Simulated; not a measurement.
# Charge state +2 of V_O-H in LuAsO4 (I4_1/amd)

One charge state (+2) of a complex in LuAsO4 (I4_1/amd), run in a cell of 24 host atoms with 1 O taken out and 1 H put in.

Calculated with an electronic-structure code; plane-wave PAW DFT, LDA; relaxation and single points of a defect supercell at fixed charge in a uniform background.

This is a report of a sequence of runs, with most program output left out.

## Step 1: The structure

The cell holds 24 atoms: 4 Lu, 4 As, 15 O and 1 H. Cell: a = 6.870 Å, b = 6.870 Å, c = 6.169 Å, α = 90.0°, β = 90.0°, γ = 90.0°. It derives from LuAsO4 (space group I4_1/amd). Nearest the centre at fractional (0.184, 0.500, 0.570): H24 at 0.01 Å, As5 at 1.68 Å, Lu2 at 2.21 Å, Lu3 at 2.34 Å, O12 at 2.53 Å, O22 at 2.57 Å, O20 at 2.85 Å, O18 at 2.85 Å. The cell carries charge +2.

The host's dielectric constants go in as inputs: (3.56, 3.56, 4.07) for the electrons alone, (9.12, 9.12, 10.40) with the ions, computed on the host (DFPT, PBEsol, on the LDA cell), and a cell off the functional's own equilibrium shifts the ionic part.

The cell's shortest repeat is 6.2 Å.

The total moment is held at 1 μB.

## Step 2: Geometry, LDA

The atoms start from small random displacements, which break the site symmetry. Forces are taken at one point at (¼, ¼, ¼). The cell holds 2 electrons fewer than the neutral one, with a uniform background that keeps it neutral on the whole. The electron count is odd, so at least one spin is unpaired; this run locks the moment at 1 μB.

A first try with fixed occupations did not converge (60 cycles in all, 14 s). This run has a Fermi–Dirac width of 0.01 eV.

Input file qp2_M1.relax_smeared/input.yaml:

```yaml
crystal:
  lattice:
    - [6.86963235, 0.0, 0.0]
    - [0.0, 6.86963235, 0.0]
    - [0.0, 0.0, 6.16900656]
  atoms:
    - { symbol: Lu, position: [0.0, 0.0, 0.0] }
    - { symbol: Lu, position: [0.5, 0.5, 0.5] }
    - { symbol: Lu, position: [0.0, 0.5, 0.25] }
    - { symbol: Lu, position: [0.5, 0.0, 0.75] }
    - { symbol: As, position: [0.0, 0.5, 0.75] }
    - { symbol: As, position: [0.5, 0.0, 0.25] }
    - { symbol: As, position: [0.0, 0.0, 0.5] }
    - { symbol: As, position: [0.5, 0.5, 0.0] }
    - { symbol: O, position: [0.0, 0.18394508, 0.31995987] }
    - { symbol: O, position: [0.5, 0.68394508, 0.81995987] }
    - { symbol: O, position: [0.31605492, 0.0, 0.06995987] }
    - { symbol: O, position: [0.81605492, 0.5, 0.56995987] }
    - { symbol: O, position: [0.18394508, 0.5, 0.56995987] }
    - { symbol: O, position: [0.68394508, 0.0, 0.06995987] }
    - { symbol: O, position: [0.0, 0.81605492, 0.31995987] }
    - { symbol: O, position: [0.5, 0.31605492, 0.81995987] }
    - { symbol: O, position: [0.18394508, 0.0, 0.68004013] }
    - { symbol: O, position: [0.68394508, 0.5, 0.18004013] }
    - { symbol: O, position: [0.0, 0.31605492, 0.93004013] }
    - { symbol: O, position: [0.5, 0.81605492, 0.43004013] }
    - { symbol: O, position: [0.0, 0.68394508, 0.93004013] }
    - { symbol: O, position: [0.5, 0.18394508, 0.43004013] }
    - { symbol: O, position: [0.31605492, 0.5, 0.18004013] }
    - { symbol: O, position: [0.81605492, 0.0, 0.68004013] }
  supercell: [1, 1, 1]
  defects:
    - { vacancy: 12 }
    - { interstitial: { symbol: H, position: [0.184974, 0.5, 0.569797] } }
total_charge: 2
basis:
  ecutwfc: 420
  xc_grid: 2
hamiltonian:
  xc: lda
  pseudopotentials: { kind: paw, paw: { folder: soft_1 }, xc_functional: pbe }
kpoints:
  mp_grid: { grid: [1, 1, 1], shift: [0.25, 0.25, 0.25] }
magnetization:
  spin_polarized: true
  initial_magnetization: 1
  spin_locking: { lock_magnetization: hard }
scf:
  occupations: { method: fermi_dirac, width: 0.01 }
  max_iter: 60
output:
  forces: true
  charged_corrections:
    epsilon: [3.56, 3.56, 4.07]
    static_epsilon: [9.12, 9.12, 10.4]
    defect_position: [0.183945, 0.5, 0.56996]
relax:
  f_tol: 0.02
  max_steps: 80
  random_displacement: { seed: 1872 }
checkpoint:
  write: "../qp2_M1.relax_smeared.run"
  compress: false
  write_wavefunctions: true
  write_every: 100000
```

Command:

```bash
$ dft run input.yaml --threads 4 --pin off --max-ram 15073MiB --backend cpu --events-out ev --progress --plain --runs-dir out
```

Wall time 63 s (4 threads of Arm Neoverse V2, shared host); peak memory 0.82 GiB; 4 min of CPU time.

Step by step:

```
step  energy less that of the first step (eV)  largest force component (eV/Å)
   1                                   0.0000                          4.2552
   2                                  -1.1016                          2.0755
   3                                  -1.4268                          0.8508
   4                                  -1.5025                          0.2172
   5                                  -1.5036                          0.2022
   6                                  -1.5106                          0.0248
   7                                  -1.5109                          0.0207
   8                                  -1.5111                          0.0110
```

The atoms that moved most (Å, from the sites as typed, ahead of the random displacement, the mean shift of all atoms taken out):

| atom | dx | dy | dz | length |
| --- | --- | --- | --- | --- |
| H24 | 0.048 | 0.164 | 0.308 | 0.352 |
| O15 | -0.169 | 0.022 | -0.037 | 0.175 |
| Lu2 | 0.168 | 0.001 | -0.013 | 0.169 |
| Lu3 | -0.089 | -0.014 | -0.141 | 0.168 |
| O12 | 0.119 | -0.025 | -0.106 | 0.161 |
| O22 | -0.050 | 0.002 | 0.126 | 0.136 |
| O10 | -0.125 | -0.016 | 0.005 | 0.126 |
| As8 | -0.122 | -0.017 | 0.023 | 0.126 |

The relaxed structure:

```xyz
24
Lattice="6.8696 0.0000 0.0000 0.0000 6.8696 0.0000 0.0000 0.0000 6.1690" Properties=species:S:1:pos:R:3 pbc="T T T"
Lu    0.0245    0.0034   -0.0054
Lu    3.6031    3.4413    3.0769
Lu   -0.0893    3.4262    1.4065
Lu    3.4378    0.0011    4.6466
As    0.0238    3.4660    4.6103
As    3.4723   -0.0068    1.5682
As    0.0226   -0.0028    3.0652
As    3.3123    3.4231    0.0282
O     0.0884    1.2829    1.9771
O     3.3100    4.6881    5.0692
O     2.1919    0.0194    0.4626
O     5.7248    3.4157    3.4158
O     4.7232    0.0295    0.4412
O     0.0365    5.5798    1.9729
O     3.2653    2.1989    5.0268
O     1.2664   -0.0817    4.2037
O     4.6489    3.3840    1.0515
O     0.0369    2.1634    5.6609
O     3.4790    5.5976    2.6754
O    -0.1110    4.7106    5.7184
O     3.4441    1.2673    2.6840
O     2.1213    3.4421    1.2423
O     5.6081    0.0345    4.1621
H     1.3185    3.6047    3.8286
```

The largest force component ends at 0.0110 eV/Å, within the tolerance of 0.02 eV/Å. The energy fell by 1.51 eV, counted from the randomly displaced start.

The atoms nearest to the centre after the run:

| atom | distance (Å) |
| --- | --- |
| H24 | 0.360 |
| As5 | 1.654 |
| Lu2 | 2.380 |
| O12 | 2.411 |
| O22 | 2.430 |
| Lu3 | 2.506 |
| O18 | 2.779 |
| O15 | 2.796 |

Neighbours of the added atoms: H24: As5 1.52, Lu2 2.41, O12 2.50 Å.

## Step 3: Single point

Defect states can disperse in a cell of this size, so the energy is taken again at a 2×2×2 shifted mesh, on the relaxed structure. This run also reports how far each state near the gap is spread, and the spin density at the nuclei.

The sampling is now a 2×2×2 shifted mesh.

Input file qp2_M1.point/input.yaml:

```yaml
crystal:
  checkpoint: "../qp2_M1.relax_smeared.run"
  host: checkpoint
total_charge: 2
basis:
  ecutwfc: 420
  xc_grid: 2
hamiltonian:
  xc: lda
  pseudopotentials: { kind: paw, paw: { folder: soft_1 }, xc_functional: pbe }
kpoints:
  mp_grid: { grid: [2, 2, 2], shift: [0.5, 0.5, 0.5] }
magnetization:
  spin_polarized: true
  initial_magnetization: 1
  spin_locking: { lock_magnetization: hard }
scf:
  occupations: { method: fermi_dirac, width: 0.01 }
  max_iter: 60
output:
  forces: true
  eigenvalues: true
  charged_corrections:
    epsilon: [3.56, 3.56, 4.07]
    static_epsilon: [9.12, 9.12, 10.4]
    defect_position: [0.183945, 0.5, 0.56996]
  eigenstates: { localisation: true }
  populations: true
  efg: {}
  band_densities: [{ bands: [v1, v1] }, { bands: [c1, c1] }]
  write_density: true
  write_potential: true
  volumetric_format: npy
  elf: true
checkpoint:
  write: "../qp2_M1.point.run"
  compress: false
  write_wavefunctions: false
  write_every: 100000
```

Wall time 47 s (4 threads); peak memory 1.2 GiB; 3 min of CPU time.

Under LDA at a 2×2×2 shifted mesh the largest force component on this structure is 0.30 eV/Å, so it isn't at rest in these settings.

States next to the filling edge at the first k-point, on the run's own zero (eigenstates.tsv). The participation number counts the atoms that a state is spread over, of 24; bands count from 0.

```
spin  band  energy (eV)  occupation  participation  largest share on  share
down   118        7.624        1.00           15.4               O16   0.14
down   119        7.687        1.00           16.1               O17   0.11
down   120        7.817        1.00           14.6               O19   0.13
down   121        7.859        1.00           15.8               O17   0.10
down   122        7.928        1.00           15.6               O19   0.10
down   123        7.945        0.99           14.9               O16   0.12
down   124        8.028        0.04           12.1               O23   0.13
down   125       12.492        0.00            9.8               H24   0.22
down   126       13.217        0.00           20.6               As6   0.09
down   127       13.529        0.00           17.4               As7   0.10
down   128       14.002        0.00           15.6               As6   0.15
  up   119        7.589        1.00           16.5               O13   0.10
  up   120        7.723        1.00           13.7               O17   0.13
  up   121        7.787        1.00           14.3               O14   0.14
  up   122        7.807        1.00           13.9               O22   0.13
  up   123        7.835        1.00           15.1               O11   0.11
  up   124        7.882        1.00           14.9               O16   0.11
  up   125       12.479        0.00            9.9               H24   0.22
  up   126       13.173        0.00           20.2               As6   0.09
  up   127       13.491        0.00           17.4               As8   0.11
  up   128       13.952        0.00           15.8               As6   0.14
  up   129       14.260        0.00           13.3               H24   0.15
```

Valence electrons by atom (Löwdin), nearest atoms first, with the excess over far atoms of the same element, which can also hold differences between inequivalent host sites (the log counts sites from 0):

| atom | distance from the centre (Å) | electrons | excess |
| --- | --- | --- | --- |
| H24 | 0.36 | 1.016 | - |
| As5 | 1.65 | 13.253 | 0.200 |
| Lu2 | 2.38 | 23.888 | -0.020 |
| O12 | 2.41 | 6.584 | 0.001 |
| O22 | 2.43 | 6.613 | 0.029 |
| Lu3 | 2.51 | 23.923 | 0.015 |
| O18 | 2.78 | 6.593 | 0.010 |
| O15 | 2.80 | 6.606 | 0.023 |

The largest moments in the atoms' spheres: O23 0.11, O11 0.11, O21 0.08, O16 0.07, O13 0.06, O14 0.05 μB.

Isotropic hyperfine couplings from the contact spin densities (Fermi contact term with core polarisation, no dipolar part), the largest:

```
atom  isotope  distance from the centre (Å)  contact spin density (e/Å³)  A (MHz)
 As6     75As                          4.52                       -0.382    -43.5
 As7     75As                          3.68                       -0.375    -42.7
 Lu4    175Lu                          4.22                       -0.328    -24.8
 Lu1    175Lu                          4.51                       -0.308    -23.3
 As8     75As                          3.37                       -0.166    -18.8
 Lu2    175Lu                          2.38                       -0.215    -16.3
 Lu3    175Lu                          2.51                       -0.157    -11.8
 As5     75As                          1.65                      -0.0674     -7.7
 O23      17O                          4.28                       0.0321     -2.9
 O11      17O                          4.67                       0.0313     -2.8
```

Spin density in the ac plane at fractional y = 0.500, through the centre, with atoms of Lu and As and O and H within 0.45 Å of it.

Values in units of 1e-2 e/Å³, 9 rows by 16 columns, each cell a mean:
```
 0.0  0.0  0.0  0.0  0.0 -0.1 -0.1 -0.1 -0.1 -0.1  0.0  0.0  0.0  0.0  0.0  0.0
 0.0  0.0  0.0  0.0  0.0  0.0  0.0  0.0  0.0  0.0  0.0  0.0  0.0  0.0  0.0  0.0
 0.0  0.0  0.0  0.0  0.0  0.0  0.0  0.0  0.0  0.0  0.0  0.0  0.0  0.0  0.0  0.0
 0.0  0.0  0.0  0.0  0.0  0.0  0.0  0.1  0.5  0.2  0.0  0.0  0.3  0.6  0.2  0.0
 0.0  0.0  0.0  0.0  0.0  0.0  0.0  0.5  2.5  0.9  0.0  0.0  0.0  0.4  0.3  0.0
 0.0  0.0  0.0  0.0  0.0  0.0  0.0  0.0  0.1  0.0  0.0  0.0  0.0  0.0  0.0  0.0
 1.6  0.2  0.0  0.0  0.8  1.7  0.3  0.0  0.0  0.1  0.5  0.3  0.0  0.0  0.2  1.6
 0.7  0.1  0.0  0.1  1.3  1.8  0.1  0.0  0.0  0.1  1.1  1.5  0.2  0.0  0.0  0.5
 0.0  0.0  0.0  0.0  0.0  0.0  0.0  0.0  0.0  0.0  0.1  0.2  0.0  0.0  0.0  0.0
```
Columns run along a (6.9 Å), rows up along c (6.2 Å). Atoms in or near the plane, at fractional coordinates: Lu at (0.52, 0.50), Lu at (0.99, 0.23), As at (0.00, 0.75), As at (0.48, 0.00), O at (0.83, 0.55), O at (0.68, 0.17), O at (0.31, 0.20), H at (0.19, 0.62).

Electrostatic potential energy in the ac plane at fractional y = 0.500, through the centre, with atoms of Lu and As and O and H within 0.45 Å of it. With pseudopotentials it is smooth inside the atoms' cores, unlike the true potential.

Ten even steps from '0' (-62 eV) to '9' (14 eV), each cell a mean:
```
9999998689868999999
7789999777779999987
8779999988899999877
9878999999999999879
9978999999999999879
8776799987789997667
7786699863247974357
9998899730016863358
9999999720005875579
8999999841026998898
6789999976568999876
1479977898899999741
0168744699985578620
0268633588863358720
2589854677763469852
7899987689866689987
9999998799978999999
```
Columns run along a (6.9 Å; values clipped at the 3rd and 97th percentile), rows up along c (6.2 Å). Atoms in or near the plane, at fractional coordinates: Lu at (0.52, 0.50), Lu at (0.99, 0.23), As at (0.00, 0.75), As at (0.48, 0.00), O at (0.83, 0.55), O at (0.68, 0.17), O at (0.31, 0.20), H at (0.19, 0.62).

ELF in the ac plane at fractional y = 0.500, through the centre, with atoms of Lu and As and O and H within 0.45 Å of it. It is the smooth field of the valence electrons, not physical close to the nuclei.

Values in units of 1e-1, 9 rows by 16 columns, each cell a mean:
```
2.2 1.8 1.1 0.4 0.7 2.3 3.4 2.3 2.4 3.3 2.1 1.0 0.4 0.6 1.4 2.0
2.0 3.4 3.8 2.2 0.5 0.8 1.6 1.9 1.9 1.6 0.8 0.2 0.5 1.7 3.2 2.5
1.5 5.0 8.5 9.0 5.4 0.7 0.6 0.9 1.2 0.9 0.4 2.0 4.8 5.6 5.3 2.4
3.6 6.9 9.7 9.9 7.8 1.0 2.6 6.3 7.5 6.9 2.9 4.5 7.9 5.7 6.9 5.7
1.2 1.6 4.1 4.4 1.9 0.7 4.9 8.4 7.8 8.4 5.2 2.7 7.3 7.2 7.6 4.8
4.7 2.7 0.6 1.7 4.0 4.0 2.6 4.2 5.8 4.9 2.4 1.6 1.9 2.6 2.9 4.3
8.1 7.4 2.3 5.8 7.4 7.1 7.3 2.7 1.4 5.1 7.4 7.3 5.1 2.0 7.1 8.1
7.9 5.8 2.0 6.8 7.3 5.8 7.0 4.0 3.5 6.9 5.8 6.3 7.7 2.6 5.3 7.8
1.8 0.9 0.6 2.6 4.6 5.3 4.4 1.5 1.6 4.9 6.2 6.5 5.0 1.3 0.7 1.7
```
Columns run along a (6.9 Å), rows up along c (6.2 Å). Atoms in or near the plane, at fractional coordinates: Lu at (0.52, 0.50), Lu at (0.99, 0.23), As at (0.00, 0.75), As at (0.48, 0.00), O at (0.83, 0.55), O at (0.68, 0.17), O at (0.31, 0.20), H at (0.19, 0.62).

## Step 4: Single point

The energy is taken again at a 2×2×2 shifted mesh, on the same structure.

qp2_M1.s4/input.yaml, as its differences from qp2_M1.point/input.yaml of step 3:

```diff
@@ -19,2 +19,3 @@
   max_iter: 60
+  eigensolver: { kind: davidson }
 output:
@@ -26,12 +27,4 @@
     defect_position: [0.183945, 0.5, 0.56996]
-  eigenstates: { localisation: true }
-  populations: true
-  efg: {}
-  band_densities: [{ bands: [v1, v1] }, { bands: [c1, c1] }]
-  write_density: true
-  write_potential: true
-  volumetric_format: npy
-  elf: true
 checkpoint:
-  write: "../qp2_M1.point.run"
+  write: "../qp2_M1.s4.run"
   compress: false
```

The job ended after 55 s (4 threads; peak memory 1.2 GiB; 3.6 min of CPU time).

Under LDA at a 2×2×2 shifted mesh the largest force component on this structure is 0.30 eV/Å, so it isn't at rest in these settings. Filled and empty levels lie 0.02 eV apart.

The largest moments in the atoms' spheres: O23 0.11, O11 0.11, O21 0.08, O16 0.07, O13 0.06, O14 0.05 μB.

## Step 5: Single point

qp2_M1.s5/input.yaml, as its differences from qp2_M1.s4/input.yaml of step 4:

```diff
@@ -19,3 +19,3 @@
   max_iter: 60
-  eigensolver: { kind: davidson }
+  mixing: { algorithm: broyden }
 output:
@@ -28,3 +28,3 @@
 checkpoint:
-  write: "../qp2_M1.s4.run"
+  write: "../qp2_M1.s5.run"
   compress: false
```

The job ended after 43 s (4 threads; peak memory 1.2 GiB).

Under LDA at a 2×2×2 shifted mesh the largest force component on this structure is 0.30 eV/Å, so it isn't at rest in these settings. Filled and empty levels lie 0.02 eV apart.

The largest moments in the atoms' spheres: O23 0.11, O11 0.11, O21 0.08, O16 0.07, O13 0.06, O14 0.05 μB.

## Step 6: A series in threads

qp2_M1.s0/input.yaml, as its differences from qp2_M1.s5/input.yaml of step 5:

```diff
@@ -19,3 +19,2 @@
   max_iter: 60
-  mixing: { algorithm: broyden }
 output:
@@ -28,3 +27,3 @@
 checkpoint:
-  write: "../qp2_M1.s5.run"
+  write: "../qp2_M1.s0.run"
   compress: false
```

Single points on the same structure, on Arm Neoverse V2, shared host:

| setting | threads | energy less the last (eV) | largest force (eV/Å) | SCF cycles | time | peak memory (GiB) |
| --- | --- | --- | --- | --- | --- | --- |
| 1 | 1 | 0.0000 | 0.303 | 19 | 2.4 min | 0.85 |
| 2 | 2 | 0.0000 | 0.303 | 19 | 75 s | 0.88 |
| 4 | 4 | 0.0000 | 0.303 | 19 | 41 s | 1.2 |
| 8 | 4 | 0.0000 | 0.303 | 19 | 40 s | 1.2 |

From the caveats of place-levels on the LDA run of this state at a 2×2×2 shifted mesh, each cut to its opening words:

- charge +2 (1 μB): it parts from the run at its places by a charge that spreads by about 2.2 Å along one vector (1.2 Å or more is wide), by its potential at epsilon [3.56, 3.56, [...]
- charge +2 (1 μB): a band-filling correction moves a carrier to the host's band edge, which changes its energy by -0.242 eV
- charge +2 (1 μB): its alignment with the host at atomic sites is doubtful: the mean over the far sites moves by +0.1457 eV from their farther parts to their nearer, more than [...]
- charge +2 (1 μB): its displacements don't fall off away from the defect: farther atoms stand 0.058 Å off the host's places

## Step 7: Summary of results

* charge: +2
* total moment: 1.00 μB, locked in the input
* energy gained in the first finished relaxation of this state as set up: 1.51 eV, from the start as set up
* largest displacement from the places given at the start: 0.35 Å
* atoms nearest to the centre: H 0.36, As 1.65, Lu 2.38, O 2.41, O 2.43, Lu 2.51 Å
* states at the filling edge: filled in part
* largest moment in an atom's sphere: 0.11 μB on O23; 1 other comes within a tenth of that
* largest moment in an atom's sphere: 0.11 μB on O23; 1 other comes within a tenth of that
* largest moment in an atom's sphere: 0.11 μB on O23; 1 other comes within a tenth of that

What this shows: At charge +2 the cell relaxes by 1.51 eV from its start (a figure that depends in part on that start) in its first finished relaxation; after the last one (LDA) atoms stand up to 0.35 Å from the places given at the start. place-levels (LDA) holds charge +2 at 1 μB, and puts (+2/+1) at 0.00 eV (with band filling) above the valence top, with a gap of 3.96 eV. The energy fell by 1.511 eV from the randomly displaced start; against the sites as typed, H24 ends farthest off, by 0.35 Å, once the mean shift is taken out. Under LDA at a 2×2×2 shifted mesh the largest force component on this structure is 0.30 eV/Å, so it isn't at rest in these settings. Against a neutral run at the same places, place-levels reads the difference in charge as wide (2.20 Å where it is widest against the cell, wide from 1.19 Å); the carrier so read can be that of either run. Under LDA at a 2×2×2 shifted mesh, some levels at the filling edge are filled in part, under a smearing of 0.01 eV. Under LDA at a 2×2×2 shifted mesh, the place-levels run that reads this state adds a band-filling term of -0.24 eV, which it does where it finds carriers beyond a band edge of the host. Under LDA the spin or a carrier reads as spread out; as far as it is, those hyperfine couplings shrink as the cell grows and aren't those of a centre alone. Fixed occupations did not converge here, and a width of 0.01 eV did. Limits: the images are only 6.2 Å apart; LDA makes the gap too small and tends to spread out bound carriers; spin–orbit coupling, which can matter with heavy atoms, is left out; force components of up to 0.30 eV/Å remain in a run at the final settings.

[Logs are printed without paths, hosts, clocks, repeated set-up lines and the standing remarks that a program may print on its own settings, such as how far it seeks lower states.]

[Hosts, paths, dates, database ids (printed as entryN), source tags and the programs' standing remarks are cut or masked in the printed files.]

[A defect's name tells the site on which it was built; relaxed atoms can leave that site.]

[For some hosts the program warned that the k-mesh of the response run may be too coarse for force constants and the static dielectric constant; such warnings are not shown here.]
